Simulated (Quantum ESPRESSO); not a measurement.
Two runs for the O K edge of atom 5 in AlBiO3 (R3c). Run A: Quantum ESPRESSO XSpectra, PBEsol, full core hole (charged cell), 10-atom cell with 5.4 Å between holes, 6×6×6 k points, dipole transitions, Lorentzian half width 0.4 eV, without spin-orbit coupling. Run B differs in one choice.

Energy from the lowest empty level; intensity scaled to a mean of 1 over the first 20 eV:

```tsv
E (eV)	A	B
-2.00	0.06	0.02
-1.25	0.09	0.03
-0.50	0.16	0.06
0.25	0.45	0.29
1.00	1.08	1.11
1.75	1.64	1.96
2.50	1.14	1.10
3.25	0.65	0.55
4.00	0.46	0.28
4.75	0.57	0.41
5.50	0.87	0.73
6.25	1.23	1.22
7.00	1.28	1.35
7.75	1.15	0.82
8.50	1.84	2.02
9.25	2.23	2.54
10.00	2.04	2.21
10.75	1.43	1.38
11.50	1.19	1.15
12.25	1.06	1.08
13.00	0.87	0.83
13.75	0.71	0.71
14.50	0.49	0.35
15.25	0.57	0.59
16.00	0.55	0.51
16.75	0.55	0.52
17.50	0.63	0.60
18.25	0.71	0.73
19.00	0.69	0.66
19.75	0.74	0.76
20.50	0.76	0.78
21.25	0.68	0.66
22.00	0.62	0.58
22.75	0.65	0.64
23.50	0.74	0.73
24.25	0.77	0.80
25.00	0.68	0.65
25.75	0.66	0.69
26.50	0.55	0.48
27.25	0.58	0.55
28.00	0.68	0.69
28.75	0.71	0.67
29.50	0.81	0.88
30.25	0.73	0.74
31.00	0.61	0.59
31.75	0.52	0.48
```

**Question.** What was changed?
a) the radius of the reconstruction
b) the broadening
c) the k mesh of the spectrum
d) the volume of the cell

(b): run B changes the broadening from Lorentzian half width 0.4 eV to Lorentzian half width 0.15 eV. Against the first run the r.m.s. difference is 14 %. The highest intensity below 16 eV goes from 9.5 eV (2.34) to 9.4 eV (2.79). Other settings could leave a like mark; this is the one that was changed.

Wall times in the study that this comes from, which may hold more runs than are used here (PBEsol, AlBiO3, 10 atoms, cutoff 50 Ry), on shared hosts:

| program | run | k-mesh | core hole | hardware | wall time |
| --- | --- | --- | --- | --- | --- |
| Quantum ESPRESSO's pw.x | SCF | 6×6×6 | – | 4 MPI ranks of Intel Xeon 6975P-C (Granite Rapids) | 1.9 min |
| Quantum ESPRESSO's pw.x | SCF | 5×5×5 | FCH | 4 MPI ranks of Intel Xeon 6975P-C (Granite Rapids) | 64 s |
| Quantum ESPRESSO's xspectra.x | absorption spectrum | 6×6×6 | FCH | 4 MPI ranks of Intel Xeon 6975P-C (Granite Rapids) | 2.8 min |
| Quantum ESPRESSO's xspectra.x | a stored spectrum broadened anew | 6×6×6 | FCH | 1 thread of Intel Xeon 6975P-C (Granite Rapids) | 7.6 s |

Each time is that of one step. Some steps read the files of earlier runs, which need not all be listed here.

[Banner, clock and machine lines of the logs are left out without a mark of their own.]

[Logs are printed without paths, hosts, clocks, repeated set-up lines and the standing remarks that a program may print on its own settings, such as how far it seeks lower states.]

[Hosts, paths, dates, database ids (printed as entryN), source tags and the programs' standing remarks are cut or masked in the printed files.]

[Lists of maxima count a maximum above −3 eV only where it reaches 4 % of the highest in the window and stands out from its surroundings by 2 % of it (1.5 % where it reaches 55 %); shoulders and weaker maxima are passed over, and of the rest the first, up to two pre-edge ones and the few strongest are named.]

[This study's Quantum ESPRESSO runs used version 7.5.]
